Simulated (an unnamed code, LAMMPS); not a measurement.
# Glassy Ga2O3 (115 atoms): from LDA to hybrid functionals

Wanted: a ladder of functionals for glassy Ga2O3 (115 atoms) at one geometry.

Program: the unnamed code. Level of theory: Kohn-Sham DFT, PBE, PAW (set soft_2), plane waves. Results are calculated unless marked as measured.

Measured values to set the calculation against. The optical band gap of a magnetron-sputtered, nitrogen-annealed Ga2O3 film, amorphous by X-ray diffraction but with some nanocrystallites and oxygen deficiency, was obtained from its UV-visible transmittance (“Ultra‐High Performance Amorphous Ga2O3 Photodetector Arrays for Solar‐Blind Imaging”, 2021, PMC8529488): optical gap 4.98 eV.

Most raw output is cut from this account.

**1. Set-up**

The cell holds 115 atoms: 46 Ga and 69 O. Its edges and angles: a = 11.054 Å, b = 11.054 Å, c = 11.054 Å, α = 90.0°, β = 90.0°, γ = 90.0°. 115 atoms (46 Fe, 69 O) placed at random at 4.52 g/cm³, melted at 4500 K for 20 ps at fixed volume with the Morse and Coulomb pair potential with partial charges (Pedone, Malavasi, Menziani, Cormack and Segre, J. Phys. Chem. B 110, 11780 (2006)). Quenched from 4500 K to 300 K at 100 K/ps and fixed volume, held 5 ps. Then Fe was replaced by Ga (the potential has no terms for the new elements, so the cell is a start for a DFT relaxation).

Limits known from the start: The quench rate of 100 K/ps far exceeds what a furnace or splat quench reaches, so expect more defects and frozen-in strain than in a real sample. The network of bonds at the start is that of the classical potential that made the cell, and needn't be the one that DFT or experiment would give. Sampling is at Γ alone, for a cell whose shortest periodic width is 11 Å.

**2. The classical run that made the cell**

A classical potential makes the cell, at a small fraction of what the same run would cost in DFT.

This step: classical MD, Morse and Coulomb pair potential with partial charges (Pedone, Malavasi, Menziani, Cormack and Segre, J. Phys. Chem. B 110, 11780 (2006)) (LAMMPS 22 Jul 2025 - Update 4).

Input file in.lmp:

```
# melt-quench of Fe46O69
units metal
atom_style charge
boundary p p p
region box block 0 11.0541 0 11.0541 0 11.0541
create_box 2 box
mass 1 55.8450   # Fe
mass 2 15.9990   # O
create_atoms 1 random 46 24547 NULL overlap 1.5 maxtry 2000
create_atoms 2 random 69 24554 NULL overlap 1.5 maxtry 2000
pair_style hybrid/overlay pedone 5.5 coul/long 8.0
pair_coeff * * coul/long
pair_coeff 1 2 pedone 0.418981 1.620376 2.382183 2   # Fe-O
pair_coeff 2 2 pedone 0.042395 1.379316 3.618701 22   # O-O
set type 1 charge 1.8
set type 2 charge -1.2
kspace_style pppm 1.0e-4
neigh_modify delay 0 every 1 check yes
thermo_style custom step time temp pe press density
thermo_modify norm yes
timestep 0.002
thermo 100
min_style cg
minimize 1e-4 1e-4 200 2000
reset_timestep 0
velocity all create 4500 24548 mom yes dist gaussian
fix lim all nve/limit 0.05
fix lan all langevin 4500 4500 0.2 24549 zero yes
thermo 500
run 1000 post no
unfix lim
unfix lan
thermo 1666
fix md all nvt temp 4500 4500 0.2
run 10000 post no
unfix md
thermo 2100
fix md all nvt temp 4500 300 0.2
run 21000 post no
unfix md
thermo 1250
fix md all nvt temp 300 300 0.2
run 2500 post no
unfix md
write_dump all custom glass.dump id type xs ys zs modify sort id
```

The run is started by

```sh
$ lmp -in in.lmp -log none -nocite
```

**3. Plane-wave single point**

The first run fixes the reference, at a cutoff of 420 eV.

Input file input.yaml:

```yaml
crystal:
  lattice:
    - [11.0541, 0.0, 0.0]
    - [0.0, 11.0541, 0.0]
    - [0.0, 0.0, 11.0541]
  atoms:
    - { symbol: Ga, position: [0.42096, 0.69683, 0.6061] }
    - { symbol: Ga, position: [0.4636, 0.26136, 0.08352] }
    - { symbol: Ga, position: [0.05201, 0.46922, 0.82136] }
    - { symbol: Ga, position: [0.6929, 0.97188, 0.30714] }
    - { symbol: Ga, position: [0.18289, 0.74619, 0.83488] }
    - { symbol: Ga, position: [0.51305, 0.94637, 0.53189] }
    - { symbol: Ga, position: [0.51594, 0.5979, 0.01523] }
    - { symbol: Ga, position: [0.36943, 0.48264, 0.75753] }
    - { symbol: Ga, position: [0.74527, 0.75749, 0.52848] }
    - { symbol: Ga, position: [0.44283, 0.82185, 0.89284] }
    - { symbol: Ga, position: [0.80676, 0.47536, 0.00713] }
    - { symbol: Ga, position: [0.04596, 0.1998, 0.61167] }
    - { symbol: Ga, position: [0.23751, 0.24142, 0.8482] }
    - { symbol: Ga, position: [0.01722, 0.66868, 0.06088] }
    - { symbol: Ga, position: [0.7455, 0.80018, 0.03279] }
    - { symbol: Ga, position: [0.29482, 0.7388, 0.13072] }
    - { symbol: Ga, position: [0.04038, 0.9403, 0.18676] }
    - { symbol: Ga, position: [0.69937, 0.41455, 0.2237] }
    - { symbol: Ga, position: [0.64756, 0.51263, 0.72876] }
    - { symbol: Ga, position: [0.00572, 0.24692, 0.05691] }
    - { symbol: Ga, position: [0.27538, 0.97611, 0.66952] }
    - { symbol: Ga, position: [0.99996, 0.45326, 0.27171] }
    - { symbol: Ga, position: [0.88656, 0.19037, 0.32835] }
    - { symbol: Ga, position: [0.55763, 0.49028, 0.47794] }
    - { symbol: Ga, position: [0.22096, 0.49302, 0.46604] }
    - { symbol: Ga, position: [0.97455, 0.94205, 0.52192] }
    - { symbol: Ga, position: [0.95948, 0.99579, 0.84169] }
    - { symbol: Ga, position: [0.82792, 0.25981, 0.79301] }
    - { symbol: Ga, position: [0.18433, 0.21962, 0.31852] }
    - { symbol: Ga, position: [0.38369, 0.24559, 0.59144] }
    - { symbol: Ga, position: [0.52475, 0.1409, 0.81624] }
    - { symbol: Ga, position: [0.00969, 0.64253, 0.52874] }
    - { symbol: Ga, position: [0.81247, 0.6981, 0.26942] }
    - { symbol: Ga, position: [0.19824, 0.44752, 0.03264] }
    - { symbol: Ga, position: [0.66294, 0.85111, 0.77079] }
    - { symbol: Ga, position: [0.53163, 0.19312, 0.3486] }
    - { symbol: Ga, position: [0.86106, 0.42109, 0.50876] }
    - { symbol: Ga, position: [0.20596, 0.82938, 0.43798] }
    - { symbol: Ga, position: [0.24599, 0.99536, 0.99534] }
    - { symbol: Ga, position: [0.89727, 0.7188, 0.77423] }
    - { symbol: Ga, position: [0.76419, 0.15205, 0.07152] }
    - { symbol: Ga, position: [0.3663, 0.98193, 0.26821] }
    - { symbol: Ga, position: [0.53623, 0.7196, 0.29722] }
    - { symbol: Ga, position: [0.39576, 0.46518, 0.25958] }
    - { symbol: Ga, position: [0.53479, 0.00987, 0.05117] }
    - { symbol: Ga, position: [0.74996, 0.10128, 0.57818] }
    - { symbol: O, position: [0.141, 0.92504, 0.58095] }
    - { symbol: O, position: [0.76728, 0.41182, 0.83785] }
    - { symbol: O, position: [0.68458, 0.91855, 0.60892] }
    - { symbol: O, position: [0.1626, 0.66276, 0.48144] }
    - { symbol: O, position: [0.63823, 0.55085, 0.33192] }
    - { symbol: O, position: [0.49012, 0.54446, 0.63292] }
    - { symbol: O, position: [0.9112, 0.79768, 0.1358] }
    - { symbol: O, position: [0.11493, 0.61528, 0.93255] }
    - { symbol: O, position: [0.83232, 0.36092, 0.34722] }
    - { symbol: O, position: [0.75851, 0.83431, 0.3722] }
    - { symbol: O, position: [0.59246, 0.74829, 0.94968] }
    - { symbol: O, position: [0.64442, 0.50092, 0.07951] }
    - { symbol: O, position: [0.69126, 0.16802, 0.73038] }
    - { symbol: O, position: [0.99514, 0.41944, 0.99196] }
    - { symbol: O, position: [0.34778, 0.69269, 0.96201] }
    - { symbol: O, position: [0.39306, 0.55547, 0.40991] }
    - { symbol: O, position: [0.03067, 0.46229, 0.4569] }
    - { symbol: O, position: [0.129, 0.55277, 0.17516] }
    - { symbol: O, position: [0.42947, 0.62974, 0.18302] }
    - { symbol: O, position: [0.28677, 0.65738, 0.71075] }
    - { symbol: O, position: [0.92719, 0.08004, 0.17194] }
    - { symbol: O, position: [0.20795, 0.15082, 0.69894] }
    - { symbol: O, position: [0.60048, 0.18771, 0.99708] }
    - { symbol: O, position: [0.50472, 0.5198, 0.86095] }
    - { symbol: O, position: [0.5007, 0.79207, 0.72723] }
    - { symbol: O, position: [0.09983, 0.03824, 0.93996] }
    - { symbol: O, position: [0.16744, 0.26891, 0.01449] }
    - { symbol: O, position: [0.87543, 0.16037, 0.92758] }
    - { symbol: O, position: [0.66808, 0.73561, 0.18274] }
    - { symbol: O, position: [0.02821, 0.82004, 0.8176] }
    - { symbol: O, position: [0.81788, 0.32006, 0.10183] }
    - { symbol: O, position: [0.51263, 0.3131, 0.48697] }
    [... 31 atom lines left out ...]
    - { symbol: O, position: [0.88243, 0.55022, 0.17712] }
    - { symbol: O, position: [0.05126, 0.89037, 0.35781] }
    - { symbol: O, position: [0.68912, 0.97303, 0.11254] }
    - { symbol: O, position: [0.14519, 0.8268, 0.08495] }
    - { symbol: O, position: [0.98836, 0.57651, 0.69593] }
    - { symbol: O, position: [0.9336, 0.05767, 0.67298] }
kpoints:
  mp_grid: { grid: [1, 1, 1] }
hamiltonian:
  xc: pbe
scf:
  occupations: { method: fixed }
output:
  forces: true
  stress: true
  populations: true
  dos:
    method: { smearing: { sigma: 0.08 } }
    de: 0.1
    projected: { site_lists: { Ga: [Ga], O: [O] } }
  eigenvalues: true
  write_density: true
  write_potential: true
  volumetric_format: npy
```

The run is started by

```sh
$ dft run input.yaml --threads 6 --pin off --max-ram 102400MiB --backend cuda --events-out ev --progress --plain --runs-dir out
```

Elapsed: 4.2 s, on 1 × NVIDIA H100 80GB HBM3 with 6 threads of AMD EPYC 7R13 (Zen 3), shared host; peak memory 1.2 GiB.

That memory is the host's; the program planned up to 4.9 GiB on the GPU.

Numbers from this run:

| Property | Result |
| --- | --- |
| free energy | -213181.6117 eV |
| free energy per atom | -1853.7531 eV/atom |
| SCF cycles | 10 |
| pressure | -12.27 GPa |
| r.m.s. force component | 0.6008 eV/Å |
| longest force | 2.293 eV/Å |
| Fermi energy | 7.077 eV |
| gap (highest filled to lowest empty level) | 0.5754 eV |
| spilling of the projection | 0.002973 |

The r.m.s. force component of 0.60 eV/Å and the pressure of -12 GPa set the scale for the differences below.

**4. Functional HSE06**

HSE06 mixes in a quarter of exact exchange at short range, which counters self-interaction, at a higher cost.

This step: Kohn-Sham DFT, HSE06, PAW (set soft_2), plane waves (unnamed code).

input.yaml, as its differences from that of step 3:

```diff
@@ -10,3 +10,3 @@
 hamiltonian:
-  xc: pbe
+  xc: hse06
 scf:
@@ -22,4 +22 @@
   eigenvalues: true
-  write_density: true
-  write_potential: true
-  volumetric_format: npy
```

Run time: 60 s. Hardware: 1 × NVIDIA H100 80GB HBM3 with 6 threads; peak memory 5.7 GiB.

That memory is the host's; the program planned up to 5.9 GiB on the GPU.

The program notes that the exchange threshold is loose for the stress and the SCF threshold is loose for the stress.

Forces differ from the reference by 128 meV/Å r.m.s., 21 % of their size; the pressure by -8.0 GPa and the gap by +1.5 eV. It took 60 s and 24 cycles; the reference's time can't be set against it, since the two runs asked for unlike analyses.

Read from the output:

- free energy: -213187.5704 eV
- free energy per atom: -1853.8050 eV/atom
- SCF cycles: 24
- pressure: -20.32 GPa
- r.m.s. force component: 0.6409 eV/Å
- longest force: 2.405 eV/Å
- Fermi energy: 5.938 eV
- gap (highest filled to lowest empty level): 2.112 eV
- spilling of the projection: 0.003333

Length of the force by element and coordination:

```tsv
element	coordination	atoms	mean length of the force (eV/Å)	spread	least	most
Ga	all	46	1.15	0.469	0.062	2.41
Ga	5	29	1.23	0.436	0.474	2.41
Ga	6	17	1.02	0.493	0.062	1.85
O	all	69	0.944	0.365	0.147	2.14
O	2	2	1.45	0.695	0.754	2.14
O	3	26	0.865	0.328	0.147	1.50
O	4	40	0.963	0.340	0.199	1.61
O	5	1	1.24	0	1.24	1.24
```

Löwdin charges by element and coordination (they lack the spilled electrons, 0.029 e an atom on average):

```tsv
element	coordination	atoms	mean charge (e)	spread	least	most
Ga	all	46	1.10	0.017	1.06	1.16
Ga	5	29	1.11	0.0148	1.07	1.16
Ga	6	17	1.09	0.0147	1.06	1.11
O	all	69	-0.685	0.0179	-0.721	-0.641
O	2	2	-0.714	0.0056	-0.720	-0.709
O	3	26	-0.695	0.0134	-0.721	-0.671
O	4	40	-0.677	0.0165	-0.707	-0.641
O	5	1	-0.696	0	-0.696	-0.696
```

States in the cell by windows of 1 eV, zero at the Fermi level; the larger projections on atomic orbitals stand beside the total:

```tsv
from (eV)	to (eV)	total	O p	Ga p	Ga d
-18	-17	10.5	0.0	1.2	1.5
-17	-16	14.7	0.1	0.0	14.3
-16	-15	369.6	3.0	1.3	360.7
-15	-14	75.9	0.5	1.1	65.4
-14	-8	0.0	0.0	0.0	0.0
-8	-7	7.6	4.6	0.4	0.1
-7	-6	34.8	21.8	1.9	0.3
-6	-5	35.1	22.7	2.5	0.3
-5	-4	50.4	37.0	8.2	0.4
-4	-3	54.7	43.0	8.0	0.5
-3	-2	67.9	57.9	7.2	0.6
-2	-1	86.4	79.2	4.2	0.8
-1	0	75.7	72.5	1.3	0.5
0	1	1.4	1.4	0.0	0.0
1	2	0.0	0.0	0.0	0.0
2	3	2.0	0.1	0.0	0.0
3	4	0.0	0.0	0.0	0.0
4	5	10.2	2.8	1.6	0.0
```

The curve was stored every 0.100 eV, coarse against its broadening of 0.08 eV, so these counts are rough.

With fixed occupations the program's Fermi level is the highest filled level; weight inside the gap is the broadening of levels at its edges.

Between -21 and -18 eV lie 127 more states.

The levels nearest the highest filled one (over half full), pooled over k-points and spins:

```tsv
level less the highest filled one (eV)	occupation
-0.266	2
-0.217	2
-0.167	2
-0.134	2
-0.105	2
0	2
2.11	0
4.62	0
4.68	0
4.76	0
4.83	0
4.89	0
```

**5. Functional r2SCAN (500 eV)**

The meta-GGA r2SCAN uses the kinetic energy density as well as the density and its gradient. Besides, the cutoff goes from 420 to 500 eV.

This step: Kohn-Sham DFT, r2SCAN, PAW (set soft_2), plane waves (unnamed code).

input.yaml, as its differences from that of step 4:

```diff
@@ -10,3 +10,3 @@
 hamiltonian:
-  xc: hse06
+  xc: r2scan
 scf:
```

Wall time 4.9 s (1 × NVIDIA H100 80GB HBM3 with 6 threads); peak memory 1.4 GiB.

That memory is the host's; the program planned up to 5.6 GiB on the GPU.

Forces differ from the reference by 93 meV/Å r.m.s., 15 % of their size; the pressure by -7.7 GPa and the gap by +0.53 eV.

**6. Functional LDA**

LDA has no gradient correction and tends to overbind.

This step: Kohn-Sham DFT, LDA, PAW (set soft_2), plane waves (unnamed code).

input.yaml, as its differences from that of step 5:

```diff
@@ -10,3 +10,3 @@
 hamiltonian:
-  xc: r2scan
+  xc: lda
 scf:
```

It took 3.3 s on 1 × NVIDIA H100 80GB HBM3 with 6 threads; peak memory 1.1 GiB.

That memory is the host's; the program planned up to 4.9 GiB on the GPU.

Forces differ from the reference by 120 meV/Å r.m.s., 20 % of their size; the pressure by -11 GPa and the gap by -0.084 eV.

**7. Functional PBE0**

PBE0 mixes in a quarter of exact exchange at all ranges.

This step: Kohn-Sham DFT, PBE0, PAW (set soft_2), plane waves (unnamed code).

input.yaml, as its differences from that of step 6:

```diff
@@ -10,3 +10,3 @@
 hamiltonian:
-  xc: lda
+  xc: pbe0
 scf:
```

Run time: 66 s. Hardware: 1 × NVIDIA H100 80GB HBM3 with 6 threads; peak memory 5.8 GiB.

That memory is the host's; the program planned up to 5.9 GiB on the GPU.

Forces differ from the reference by 129 meV/Å r.m.s., 21 % of their size; the pressure by -8.3 GPa and the gap by +2.3 eV. It took 66 s and 25 cycles; the reference's time can't be set against it, since the two runs asked for unlike analyses.

**8. Functional PBEsol**

PBEsol restores the gradient expansion of exchange for slowly varying densities and usually gives shorter bonds in solids than PBE.

This step: Kohn-Sham DFT, PBEsol, PAW (set soft_2), plane waves (unnamed code).

input.yaml, as its differences from that of step 7:

```diff
@@ -10,3 +10,3 @@
 hamiltonian:
-  xc: pbe0
+  xc: pbesol
 scf:
```

It took 5 s on 1 × NVIDIA H100 80GB HBM3 with 6 threads; peak memory 1.1 GiB; 6.4 s of CPU time.

That memory is the host's; the program planned up to 4.9 GiB on the GPU.

Forces differ from the reference by 53 meV/Å r.m.s., 8.8 % of their size; the pressure by -5.6 GPa and the gap by -0.058 eV.

**9. Functional B3LYP**

B3LYP mixes in a fifth of exact exchange at all ranges, with LYP correlation.

This step: Kohn-Sham DFT, B3LYP, PAW (set soft_2), plane waves (unnamed code).

input.yaml, as its differences from that of step 8:

```diff
@@ -10,3 +10,3 @@
 hamiltonian:
-  xc: pbesol
+  xc: b3lyp
 scf:
```

Wall time 64 s (1 × NVIDIA H100 80GB HBM3 with 6 threads); peak memory 5.8 GiB.

That memory is the host's; the program planned up to 5.9 GiB on the GPU.

Forces differ from the reference by 111 meV/Å r.m.s., 18 % of their size; the pressure by -3.5 GPa and the gap by +1.8 eV. It took 64 s and 25 cycles; the reference's time can't be set against it, since the two runs asked for unlike analyses.

**10. Another setting: accuracy = "medium"**

Changed here: accuracy = "medium".

This step: Kohn-Sham DFT, PBE, PAW (set soft_2), plane waves (unnamed code).

input.yaml, as its differences from that of step 9:

```diff
@@ -10,3 +10,3 @@
 hamiltonian:
-  xc: b3lyp
+  xc: pbe
 scf:
@@ -22 +22,2 @@
   eigenvalues: true
+accuracy: medium
```

It took 3 s on 1 × NVIDIA H100 80GB HBM3 with 6 threads; peak memory 1.2 GiB.

That memory is the host's; the program planned up to 4.9 GiB on the GPU.

Forces differ from the reference by 0 meV/Å r.m.s., 1.0e-4 % of their size. The change had no effect here: energy, forces and cycles are those of the reference.

**11. The ladder side by side**

Each row is set against the plane-wave reference (Kohn-Sham DFT, PBE, PAW (set soft_2), plane waves; r.m.s. force component 0.601 eV/Å). Energies are set beside the reference only for runs with its functional, potentials and electron count. Times are for 1 × NVIDIA H100 80GB HBM3 with 6 threads of AMD EPYC 7R13 (Zen 3), shared host. The reference's time includes grids, which some other runs skip.

```tsv
run	Δ force, r.m.s. (meV/Å)	share of r.m.s. force (%)	Δ energy (meV/atom)	Δ pressure (GPa)	Δ gap (eV)	cycles	time	host memory (GiB)	planned on the GPU (GiB)
reference	-	-	-	-	-	10	4.2 s	1.2	4.9
functional HSE06	128	21.3	-	-8.05	1.54	24	60 s	5.7	5.9
functional r2SCAN (500 eV)	92.6	15.4	-	-7.71	0.532	10	4.9 s	1.4	5.6
functional LDA	120	19.9	-	-10.7	-0.084	11	3.3 s	1.1	4.9
functional PBE0	129	21.5	-	-8.25	2.26	25	66 s	5.8	5.9
functional PBEsol	52.7	8.77	-	-5.64	-0.0582	11	5 s	1.1	4.9
functional B3LYP	111	18.5	-	-3.54	1.83	25	64 s	5.8	5.9
accuracy = "medium"	0	1.0e-4	0	0	0	10	3 s	1.2	4.9
```

[end of part 1 of 2]

[Logs are printed without paths, hosts, clocks, repeated set-up lines and the standing remarks that a program may print on its own settings, such as how far it seeks lower states.]

[Hosts, paths, dates, database ids (printed as entryN), source tags and the programs' standing remarks are cut or masked in the printed files.]
